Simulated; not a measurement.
# Charge state −1 of Ru_Al in AlH3 (R-3c)

One charge state (−1) of a substitutional impurity in AlH3 (R-3c), run in a cell of 64 host atoms with 1 Al taken out and 1 Ru put in.

Calculated with an electronic-structure code; plane-wave PAW DFT, PBEsol; relaxation and single points of a defect supercell at fixed charge in a uniform background.

**1. The structure**

The cell holds 64 atoms: 15 Al, 48 H and 1 Ru. Its edges and angles: a = 9.317 Å, b = 9.317 Å, c = 9.317 Å, α = 55.6°, β = 55.6°, γ = 55.6°. It derives from AlH3 (space group R-3c). Nearest the centre at fractional (0.500, 0.500, 0.500): Ru58 at 0.00 Å, H56 at 1.72 Å, H23 at 1.72 Å, H28 at 1.72 Å, H43 at 1.72 Å, H13 at 1.72 Å, H38 at 1.72 Å, H27 at 3.09 Å. The cell carries charge −1.

The host's dielectric constants go in as inputs: (4.97, 4.97, 5.17) for the electrons alone, (11.61, 11.61, 14.44) with the ions, computed on the host (DFPT, PBEsol).

The cell's shortest repeat is 8.7 Å.

**2. Relaxation, PBEsol**

Each atom starts 0.08 Å or so off its site in a random direction: a symmetric start keeps its symmetry, and would miss off-centre moves and Jahn–Teller distortions. Forces are taken at the zone centre alone. The cell holds 1 electron more than the neutral one, with a uniform background that keeps it neutral on the whole.

qm1.relax/input.yaml

```yaml
crystal:
  lattice:
    - [4.34545329, 2.50884866, 7.8504545]
    - [-4.34545329, 2.50884866, 7.8504545]
    - [0.0, -5.01769722, 7.85045453]
  atoms:
    - { symbol: Al, position: [0.25, 0.25, 0.25] }
    - { symbol: Al, position: [0.0, 0.0, 0.0] }
    - { symbol: H, position: [0.20120597, 0.375, 0.04879403] }
    - { symbol: H, position: [0.375, 0.04879403, 0.20120597] }
    - { symbol: H, position: [0.45120597, 0.29879403, 0.125] }
    - { symbol: H, position: [0.125, 0.45120597, 0.29879403] }
    - { symbol: H, position: [0.29879403, 0.125, 0.45120597] }
    - { symbol: H, position: [0.04879403, 0.20120597, 0.375] }
    - { symbol: Al, position: [0.25, 0.25, 0.75] }
    - { symbol: Al, position: [0.0, 0.0, 0.5] }
    - { symbol: H, position: [0.20120597, 0.375, 0.54879403] }
    - { symbol: H, position: [0.375, 0.04879403, 0.70120597] }
    - { symbol: H, position: [0.45120597, 0.29879403, 0.625] }
    - { symbol: H, position: [0.125, 0.45120597, 0.79879403] }
    - { symbol: H, position: [0.29879403, 0.125, 0.95120597] }
    - { symbol: H, position: [0.04879403, 0.20120597, 0.875] }
    - { symbol: Al, position: [0.25, 0.75, 0.25] }
    - { symbol: Al, position: [0.0, 0.5, 0.0] }
    - { symbol: H, position: [0.20120597, 0.875, 0.04879403] }
    - { symbol: H, position: [0.375, 0.54879403, 0.20120597] }
    - { symbol: H, position: [0.45120597, 0.79879403, 0.125] }
    - { symbol: H, position: [0.125, 0.95120597, 0.29879403] }
    - { symbol: H, position: [0.29879403, 0.625, 0.45120597] }
    - { symbol: H, position: [0.04879403, 0.70120597, 0.375] }
    - { symbol: Al, position: [0.25, 0.75, 0.75] }
    - { symbol: Al, position: [0.0, 0.5, 0.5] }
    - { symbol: H, position: [0.20120597, 0.875, 0.54879403] }
    - { symbol: H, position: [0.375, 0.54879403, 0.70120597] }
    - { symbol: H, position: [0.45120597, 0.79879403, 0.625] }
    - { symbol: H, position: [0.125, 0.95120597, 0.79879403] }
    - { symbol: H, position: [0.29879403, 0.625, 0.95120597] }
    - { symbol: H, position: [0.04879403, 0.70120597, 0.875] }
    - { symbol: Al, position: [0.75, 0.25, 0.25] }
    - { symbol: Al, position: [0.5, 0.0, 0.0] }
    - { symbol: H, position: [0.70120597, 0.375, 0.04879403] }
    - { symbol: H, position: [0.875, 0.04879403, 0.20120597] }
    - { symbol: H, position: [0.95120597, 0.29879403, 0.125] }
    - { symbol: H, position: [0.625, 0.45120597, 0.29879403] }
    - { symbol: H, position: [0.79879403, 0.125, 0.45120597] }
    - { symbol: H, position: [0.54879403, 0.20120597, 0.375] }
    - { symbol: Al, position: [0.75, 0.25, 0.75] }
    - { symbol: Al, position: [0.5, 0.0, 0.5] }
    - { symbol: H, position: [0.70120597, 0.375, 0.54879403] }
    - { symbol: H, position: [0.875, 0.04879403, 0.70120597] }
    - { symbol: H, position: [0.95120597, 0.29879403, 0.625] }
    - { symbol: H, position: [0.625, 0.45120597, 0.79879403] }
    - { symbol: H, position: [0.79879403, 0.125, 0.95120597] }
    - { symbol: H, position: [0.54879403, 0.20120597, 0.875] }
    - { symbol: Al, position: [0.75, 0.75, 0.25] }
    - { symbol: Al, position: [0.5, 0.5, 0.0] }
    - { symbol: H, position: [0.70120597, 0.875, 0.04879403] }
    - { symbol: H, position: [0.875, 0.54879403, 0.20120597] }
    - { symbol: H, position: [0.95120597, 0.79879403, 0.125] }
    - { symbol: H, position: [0.625, 0.95120597, 0.29879403] }
    - { symbol: H, position: [0.79879403, 0.625, 0.45120597] }
    - { symbol: H, position: [0.54879403, 0.70120597, 0.375] }
    - { symbol: Al, position: [0.75, 0.75, 0.75] }
    - { symbol: Ru, position: [0.5, 0.5, 0.5] }
    - { symbol: H, position: [0.70120597, 0.875, 0.54879403] }
    - { symbol: H, position: [0.875, 0.54879403, 0.70120597] }
    - { symbol: H, position: [0.95120597, 0.79879403, 0.625] }
    - { symbol: H, position: [0.625, 0.95120597, 0.79879403] }
    - { symbol: H, position: [0.79879403, 0.625, 0.95120597] }
    - { symbol: H, position: [0.54879403, 0.70120597, 0.875] }
  host:
    repeats: [2, 2, 2]
    atoms:
      - { symbol: Al, position: [0.5, 0.5, 0.5] }
      - { symbol: Al, position: [0.0, 0.0, 0.0] }
      # ... 6 more atoms of the perfect host
total_charge: -1
basis:
  ecutwfc: 420
  xc_grid: 2
hamiltonian:
  xc: pbesol
kpoints:
  mp_grid: { grid: [1, 1, 1] }
scf:
  occupations: { method: fixed }
  max_iter: 100
output:
  forces: true
  charged_corrections:
    epsilon: [4.97, 4.97, 5.17]
    static_epsilon: [11.61, 11.61, 14.44]
    defect_position: [0.5, 0.5, 0.5]
relax:
  f_tol: 0.01
  max_steps: 80
  random_displacement: { amplitude: 0.08, seed: 7909 }
checkpoint:
  write: "../qm1.relax.run"
  compress: false
  write_wavefunctions: true
  write_every: 100000
```

Command:

```
$ dft run input.yaml --threads 2 --pin off --max-ram 3768MiB --backend cpu --events-out ev --progress --plain --runs-dir out
```

Numbers of over 12 decimals in the logs are rounded to 6 here.

Log:

```text
[... repeated set-up lines and file paths are left out, and long positions are rounded to six places ...]
Engine: dft, aarch64-unknown-linux-gnu
Pseudopotentials: kind: paw
Pseudopotential: Al, paw, valence charge 3, recommended cutoff 420 eV (normal), Al.paw
Pseudopotential: H, paw, valence charge 1, recommended cutoff 420 eV (normal), H.paw
Pseudopotential: Ru, paw, valence charge 16, recommended cutoff 420 eV (normal), Ru.paw
Functional definition: PBEsol
  exchange = pbesol_x
  correlation = pbesol_c
Crystal: 64 atoms, lattice volume = 513.518 Å³
Basis set: ecut = 420 eV, 10017 PW (Γ), exchange–correlation on 128×128×128 points (8 copies of the dense FFT grid, shifted against one another)
Bands: 119, of which v1, the nominal top of the filled ones, is band 55 counted from 1 (54 counted from 0)
Symmetry: 1 space group operations
k-points: 1
Non-local potential: Al, projectors of the file, l = 0: 2, l = 1: 2, l = 2: 1
Non-local potential: H, projectors of the file, l = 0: 2, l = 1: 1
Non-local potential: Ru, projectors of the file, l = 0: 3, l = 1: 2, l = 2: 2, l = 3: 1
PAW form: soft (Blöchl's): semilocal exchange-correlation on the pseudo side does not see the compensation charge
PAW frozen core: Al, regenerated for the run's functional, and the local potential with it (the file was generated under x = pbe(κ = 0.804, μ = 0.219515), c = pbe(β = 0.066725))
PAW frozen core: Ru, regenerated for the run's functional, and the local potential with it (the file was generated under x = pbe(κ = 0.804, μ = 0.219515), c = pbe(β = 0.066725))
PAW one-centre angular grid: Al, 110 points (default); XC on 64 Gauss nodes
PAW one-centre angular grid: H, 110 points (default); XC on 64 Gauss nodes
PAW one-centre angular grid: Ru, 590 points (default); XC on 64 Gauss nodes
Initial density: superposition of atomic densities (neutral atoms scaled as one to the charged cell's electrons: chi_scale 0, normalization atom), corrected by the library's trained network
Initial wavefunctions: pseudopotential atomic-orbital guess
Functional: x = pbesol(κ = 0.804, μ = 0.123457), c = pbesol(β = 0.046)
SCF iter   1: F=—  HF=-14429.416108 eV  |F-HF|=—  |Δ(HF+E_count)|=         —  Δρ=4.11e-2  dr2=2.25e1  ethr=1.77e-3  ⟨swp⟩=5.0  Hψ=393  notcnv=0  defer=60
preconditioner: auto → Resta (q_TF=auto, 2.110 Å⁻¹)  ε∞=3.2  [insulator: Δε(μ)=0.412 eV  Ē_g=11.248 eV  n_scr=70 (ndim 8)  ℏωp=16.5 eV  f_vac=0.000  ε∞_Penn≈3.2]
SCF iter   2: F=—  HF=-14433.662407 eV  |F-HF|=—  |Δ(HF+E_count)|=    4.25e0  Δρ=5.60e-2  dr2=3.27e1  ethr=1.77e-3  ⟨swp⟩=4.0  Hψ=235  notcnv=0  defer=62
SCF iter   3: F=—  HF=-14429.210491 eV  |F-HF|=—  |Δ(HF+E_count)|=    4.45e0  Δρ=2.39e-2  dr2=6.55e0  ethr=1.77e-3  ⟨swp⟩=3.0  Hψ=191  notcnv=0  defer=57
SCF iter   4: F=—  HF=-14428.226645 eV  |F-HF|=—  |Δ(HF+E_count)|=   9.84e-1  Δρ=4.02e-3  dr2=1.14e-1  ethr=1.77e-3  ⟨swp⟩=3.0  Hψ=139  notcnv=0  defer=57
SCF iter   5: F=—  HF=-14428.208141 eV  |F-HF|=—  |Δ(HF+E_count)|=   1.85e-2  Δρ=1.08e-3  dr2=7.89e-3  ethr=1.04e-4  ⟨swp⟩=3.0  Hψ=185  notcnv=0  defer=59
SCF iter   6: F=—  HF=-14428.207045 eV  |F-HF|=—  |Δ(HF+E_count)|=   1.10e-3  Δρ=2.84e-4  dr2=8.04e-4  ethr=7.18e-6  ⟨swp⟩=2.0  Hψ=93  notcnv=0  defer=62
SCF iter   7: F=—  HF=-14428.207234 eV  |F-HF|=—  |Δ(HF+E_count)|=   1.89e-4  Δρ=1.34e-4  dr2=2.17e-4  ethr=7.31e-7  ⟨swp⟩=2.0  Hψ=67  notcnv=0  defer=59
SCF iter   8: F=—  HF=-14428.207216 eV  |F-HF|=—  |Δ(HF+E_count)|=   1.86e-5  Δρ=6.23e-5  dr2=5.01e-5  ethr=1.97e-7  ⟨swp⟩=2.0  Hψ=67  notcnv=0  defer=59
SCF iter   9: F=—  HF=-14428.207211 eV  |F-HF|=—  |Δ(HF+E_count)|=   5.00e-6  Δρ=2.95e-5  dr2=1.19e-5  ethr=4.56e-8  ⟨swp⟩=2.0  Hψ=67  notcnv=0  defer=59
SCF iter  10: F=-14428.207209 eV  HF=-14428.207209 eV  |F-HF|=5.32e-8  |Δ(HF+E_count)|=   1.73e-6  Δρ=2.45e-6  dr2=6.47e-8  ethr=2.27e-9  ⟨swp⟩=4.0  Hψ=306  notcnv=0
SCF 1 converged in 10 iterations: F = -14428.207209 eV  dr2 = 6.47e-8
  greatest PAW one-centre occupation: 0.999 electrons in one spin orbital (limit 2), on the Ru atom at site 57 (counted from 0), in its partial waves of l = 0
relax step   1: F+E_penalty+E_count = -14428.20720895 eV  Δ(F+E_penalty+E_count) = +0.000e0 eV  max|allowed force component| = 2.119e0 eV/Å  Δτ_max = 0.0000 Å  (10 SCF iters, dr2 threshold 2.50e-6 eV, accepted)
[... the SCF cycles and remarks between the steps are left out from here to the last step ...]
relax step   2: F+E_penalty+E_count = -14429.83927538 eV  Δ(F+E_penalty+E_count) = -1.632e0 eV  max|allowed force component| = 5.132e-1 eV/Å  Δτ_max = 0.1949 Å  (6 SCF iters, dr2 threshold 1.00e-4 eV, accepted)
relax step   3: F+E_penalty+E_count = -14430.11840160 eV  Δ(F+E_penalty+E_count) = -2.791e-1 eV  max|allowed force component| = 1.829e-1 eV/Å  Δτ_max = 0.2000 Å  (6 SCF iters, dr2 threshold 1.65e-5 eV, accepted)
relax step   4: F+E_penalty+E_count = -14430.16739954 eV  Δ(F+E_penalty+E_count) = -4.900e-2 eV  max|allowed force component| = 2.003e-1 eV/Å  Δτ_max = 0.2000 Å  (6 SCF iters, dr2 threshold 2.09e-6 eV, accepted)
relax step   5: F+E_penalty+E_count = -14430.19141990 eV  Δ(F+E_penalty+E_count) = -2.402e-2 eV  max|allowed force component| = 1.445e-2 eV/Å  Δτ_max = 0.0873 Å  (6 SCF iters, dr2 threshold 5.10e-6 eV, accepted)
SCF iter   1: F=—  HF=-14430.192325 eV  |F-HF|=—  |Δ(HF+E_count)|=         —  Δρ=9.36e-4  dr2=2.22e-3  ethr=2.06e-5  ⟨swp⟩=5.0  Hψ=222  notcnv=0  defer=58
SCF iter   2: F=—  HF=-14430.191883 eV  |F-HF|=—  |Δ(HF+E_count)|=   4.42e-4  Δρ=4.92e-4  dr2=6.28e-4  ethr=2.02e-6  ⟨swp⟩=2.0  Hψ=129  notcnv=0  defer=58
SCF iter   3: F=—  HF=-14430.191933 eV  |F-HF|=—  |Δ(HF+E_count)|=   5.01e-5  Δρ=3.73e-4  dr2=1.45e-3  ethr=5.71e-7  ⟨swp⟩=2.0  Hψ=118  notcnv=0  defer=60  recentre
SCF iter   4: F=—  HF=-14430.191760 eV  |F-HF|=—  |Δ(HF+E_count)|=   1.74e-4  Δρ=4.21e-5  dr2=1.02e-5  ethr=5.71e-7  ⟨swp⟩=2.0  Hψ=121  notcnv=0  defer=57
SCF iter   5: F=—  HF=-14430.192013 eV  |F-HF|=—  |Δ(HF+E_count)|=   2.54e-4  Δρ=7.25e-6  dr2=1.89e-7  ethr=9.25e-9  ⟨swp⟩=2.0  Hψ=119  notcnv=0  defer=55
SCF iter   6: F=-14430.192013 eV  HF=-14430.192013 eV  |F-HF|=1.78e-9  |Δ(HF+E_count)|=   4.38e-8  Δρ=2.00e-6  dr2=1.79e-8  ethr=9.09e-11  ⟨swp⟩=4.0  Hψ=263  notcnv=0
SCF 6 converged in 6 iterations: F = -14430.192013 eV  dr2 = 1.79e-8
relax step   6: F+E_penalty+E_count = -14430.19201334 eV  Δ(F+E_penalty+E_count) = -5.934e-4 eV  max|allowed force component| = 9.405e-3 eV/Å  Δτ_max = 0.0122 Å  (6 SCF iters, accepted)
NSCF: frozen V_eff on 1 k-points
the band table was solved once a step of the walk had ended and its energy, with any forces and stress, was formed, with the checks that follow a solve (793 applications of the Hamiltonian). They found nothing against the state; [...]
SCF converged after 6 iterations
Free energy (F): -14430.192013 eV
Harris-Foulkes:  -14430.192013 eV  (|F-HF|=1.78e-9)
Internal energy: -14430.192013 eV  (E = F + TS)
E sigma→0 (E₀):  -14430.192013 eV
Fermi energy:    2.721355 eV
--- Per-component energies (eV) ---
  E_band       = -478.742439
  E_kinetic    = 1544.515705
  E_local      = -4053.751412  (includes V_loc(G=0)·N_el)
  E_nonlocal   = 558.778196
  E_hartree    = 1511.531358
  E_xc         = -1216.428954
  E_vxc        = -1245.232510  (∫ρ·V_xc dr)
  E_paw        = -10243.359468  (= ΣΔE_a)
  E_vpaw       = -306.051674  (= ΣTr[D̂ρ^β])
  E_aug_tail   = -0.060381  (compensation charges beyond the density's cutoff)
  E_ewald      = -2531.957438
  E_core_change = 0.540381  (= ΣΔE_core)
  E_smearing   = -0.000000  (= −TS)
  E_closure    = 0.000000  (closes the sum)
  E_deformation_potential = -10.989317  (in the stress; not in F)
  Σ components = -14430.192013   (vs F -14430.192013, Δ=0.00e0)
--- Forces (eV/Å), atoms counted from 1 ---
  atom   1  Al     0.00021476     0.00125668     0.00296822
  atom   2  Al     0.00112485    -0.00184516    -0.00011408
  [... 10 atoms left out ...]
  atom  13  H      0.00294805     0.00437666     0.00055837
  [... 9 atoms left out ...]
  atom  23  H      0.00194463     0.00075786     0.00389356
  [... 3 atoms left out ...]
  atom  27  H      0.00049261    -0.00126749     0.00144753
  atom  28  H      0.00172520    -0.00054889    -0.00117759
  [... 9 atoms left out ...]
  atom  38  H     -0.00108282    -0.00317116     0.00039372
  [... 4 atoms left out ...]
  atom  43  H     -0.00336473     0.00282486     0.00018902
  [... 4 atoms left out ...]
  atom  48  H     -0.00178609     0.00049586     0.00127847
  [... 3 atoms left out ...]
  atom  52  H      0.00123001    -0.00080866     0.00134308
  [... 3 atoms left out ...]
  atom  56  H      0.00239536    -0.00227958    -0.00332453
  [... 1 atom left out ...]
  atom  58  Ru    -0.00127238    -0.00145576    -0.00044830
  [... 6 atoms left out ...]
  max |Σ_I F_I| component: 8.83e-5 eV/Å
--- Charged-cell corrections in eV (Makov–Payne, q = -1.000 e, ε = [11.610, 11.610, 14.440]) ---
  F (periodic)     = -14430.192013  (uncorrected; the corrections below are reported, never added to it)
  E_corr1          = +0.207983  (monopole, q²α_M/2ε̄L, of the cell on which ε is isotropic)
  F Makov-Payne    = -14429.984030  (F + E_corr1; no measured alignment; for a localised charge, not one spread in a band: unchecked)
  no potential alignment in this run, which stands beside a crystal: run the host's input off dft write-host-input, and read the two finished runs by dft place-levels (neither reads a slab, a wire or a sheet, whose cell leaves a vacuum)
--- Band table (eV) ---
  k-point 0: bands = ["-68.1742", "-38.2944", "-38.2943", "-38.1488", [... 111 left out ...] "13.2482", "13.2606", "13.2612", "13.4346"]
--- Relaxed structure (6 steps of the walk, 6 accepted, 0 SCFs on fresh bases) ---
  F+E_penalty+E_count = -14430.19201334 eV   max|allowed force component| = 9.405e-3 eV/Å
  atoms:
    - { symbol: Al, position: [0.248534, 0.250193, 0.251266] }
    - { symbol: Al, position: [-0.001348, 0.000336, 0.001420] }
    [... 10 atoms left out ...]
    - { symbol: H, position: [0.470524, 0.291497, 0.625087] }
    [... 9 atoms left out ...]
    - { symbol: H, position: [0.289652, 0.623614, 0.473519] }
    [... 3 atoms left out ...]
    - { symbol: H, position: [0.198247, 0.898149, 0.545126] }
    - { symbol: H, position: [0.375242, 0.528328, 0.710356] }
    [... 9 atoms left out ...]
    - { symbol: H, position: [0.622207, 0.472379, 0.292445] }
    [... 4 atoms left out ...]
    - { symbol: H, position: [0.707578, 0.376650, 0.529469] }
    [... 4 atoms left out ...]
    - { symbol: H, position: [0.542499, 0.199766, 0.899221] }
    [... 3 atoms left out ...]
    - { symbol: H, position: [0.896357, 0.544185, 0.200939] }
    [... 3 atoms left out ...]
    - { symbol: H, position: [0.526508, 0.709407, 0.378076] }
    [... 1 atom left out ...]
    - { symbol: Ru, position: [0.498653, 0.500372, 0.501417] }
    [... 6 atoms left out ...]
```

Elapsed: 17 s, on 2 threads of Arm Neoverse V2, shared host; peak memory 0.57 GiB; 33 s of CPU time.

Relaxation path:

```csv
step,energy less that of the first step (eV),largest force component (eV/Å)
1,0.0000,2.1194
2,-1.6321,0.5132
3,-1.9112,0.1829
4,-1.9602,0.2003
5,-1.9842,0.0145
6,-1.9848,0.0094
```

The atoms that moved most (Å, from the sites as typed, ahead of the random displacement, the mean shift of all atoms taken out):

| atom | dx | dy | dz | length |
| --- | --- | --- | --- | --- |
| H27 | -0.106 | 0.079 | 0.126 | 0.183 |
| H48 | -0.014 | -0.131 | 0.126 | 0.183 |
| H39 | 0.107 | -0.077 | -0.126 | 0.182 |
| H14 | -0.120 | -0.053 | -0.126 | 0.182 |
| H21 | 0.015 | 0.131 | -0.126 | 0.182 |
| H52 | 0.120 | 0.053 | 0.126 | 0.182 |
| H56 | -0.125 | -0.041 | -0.090 | 0.159 |
| H38 | -0.097 | 0.088 | 0.091 | 0.159 |

The largest force component ends at 0.0094 eV/Å, within the tolerance of 0.01 eV/Å. The energy fell by 1.98 eV, counted from the randomly displaced start.

Neighbours of Ru58 at the end:

```csv
atom,distance (Å)
H28,1.699
H13,1.699
H43,1.699
H38,1.699
H23,1.699
H56,1.699
Al25,3.047
Al49,3.047
Al17,3.048
Al41,3.048
Al9,3.048
Al33,3.048
```

[end of part 1 of 2]

[Logs are printed without paths, hosts, clocks, repeated set-up lines and the standing remarks that a program may print on its own settings, such as how far it seeks lower states.]

[Hosts, paths, dates, database ids (printed as entryN), source tags and the programs' standing remarks are cut or masked in the printed files.]

[A defect's name tells the site on which it was built; relaxed atoms can leave that site.]

[For some hosts the program warned that the k-mesh of the response run may be too coarse for force constants and the static dielectric constant; such warnings are not shown here.]
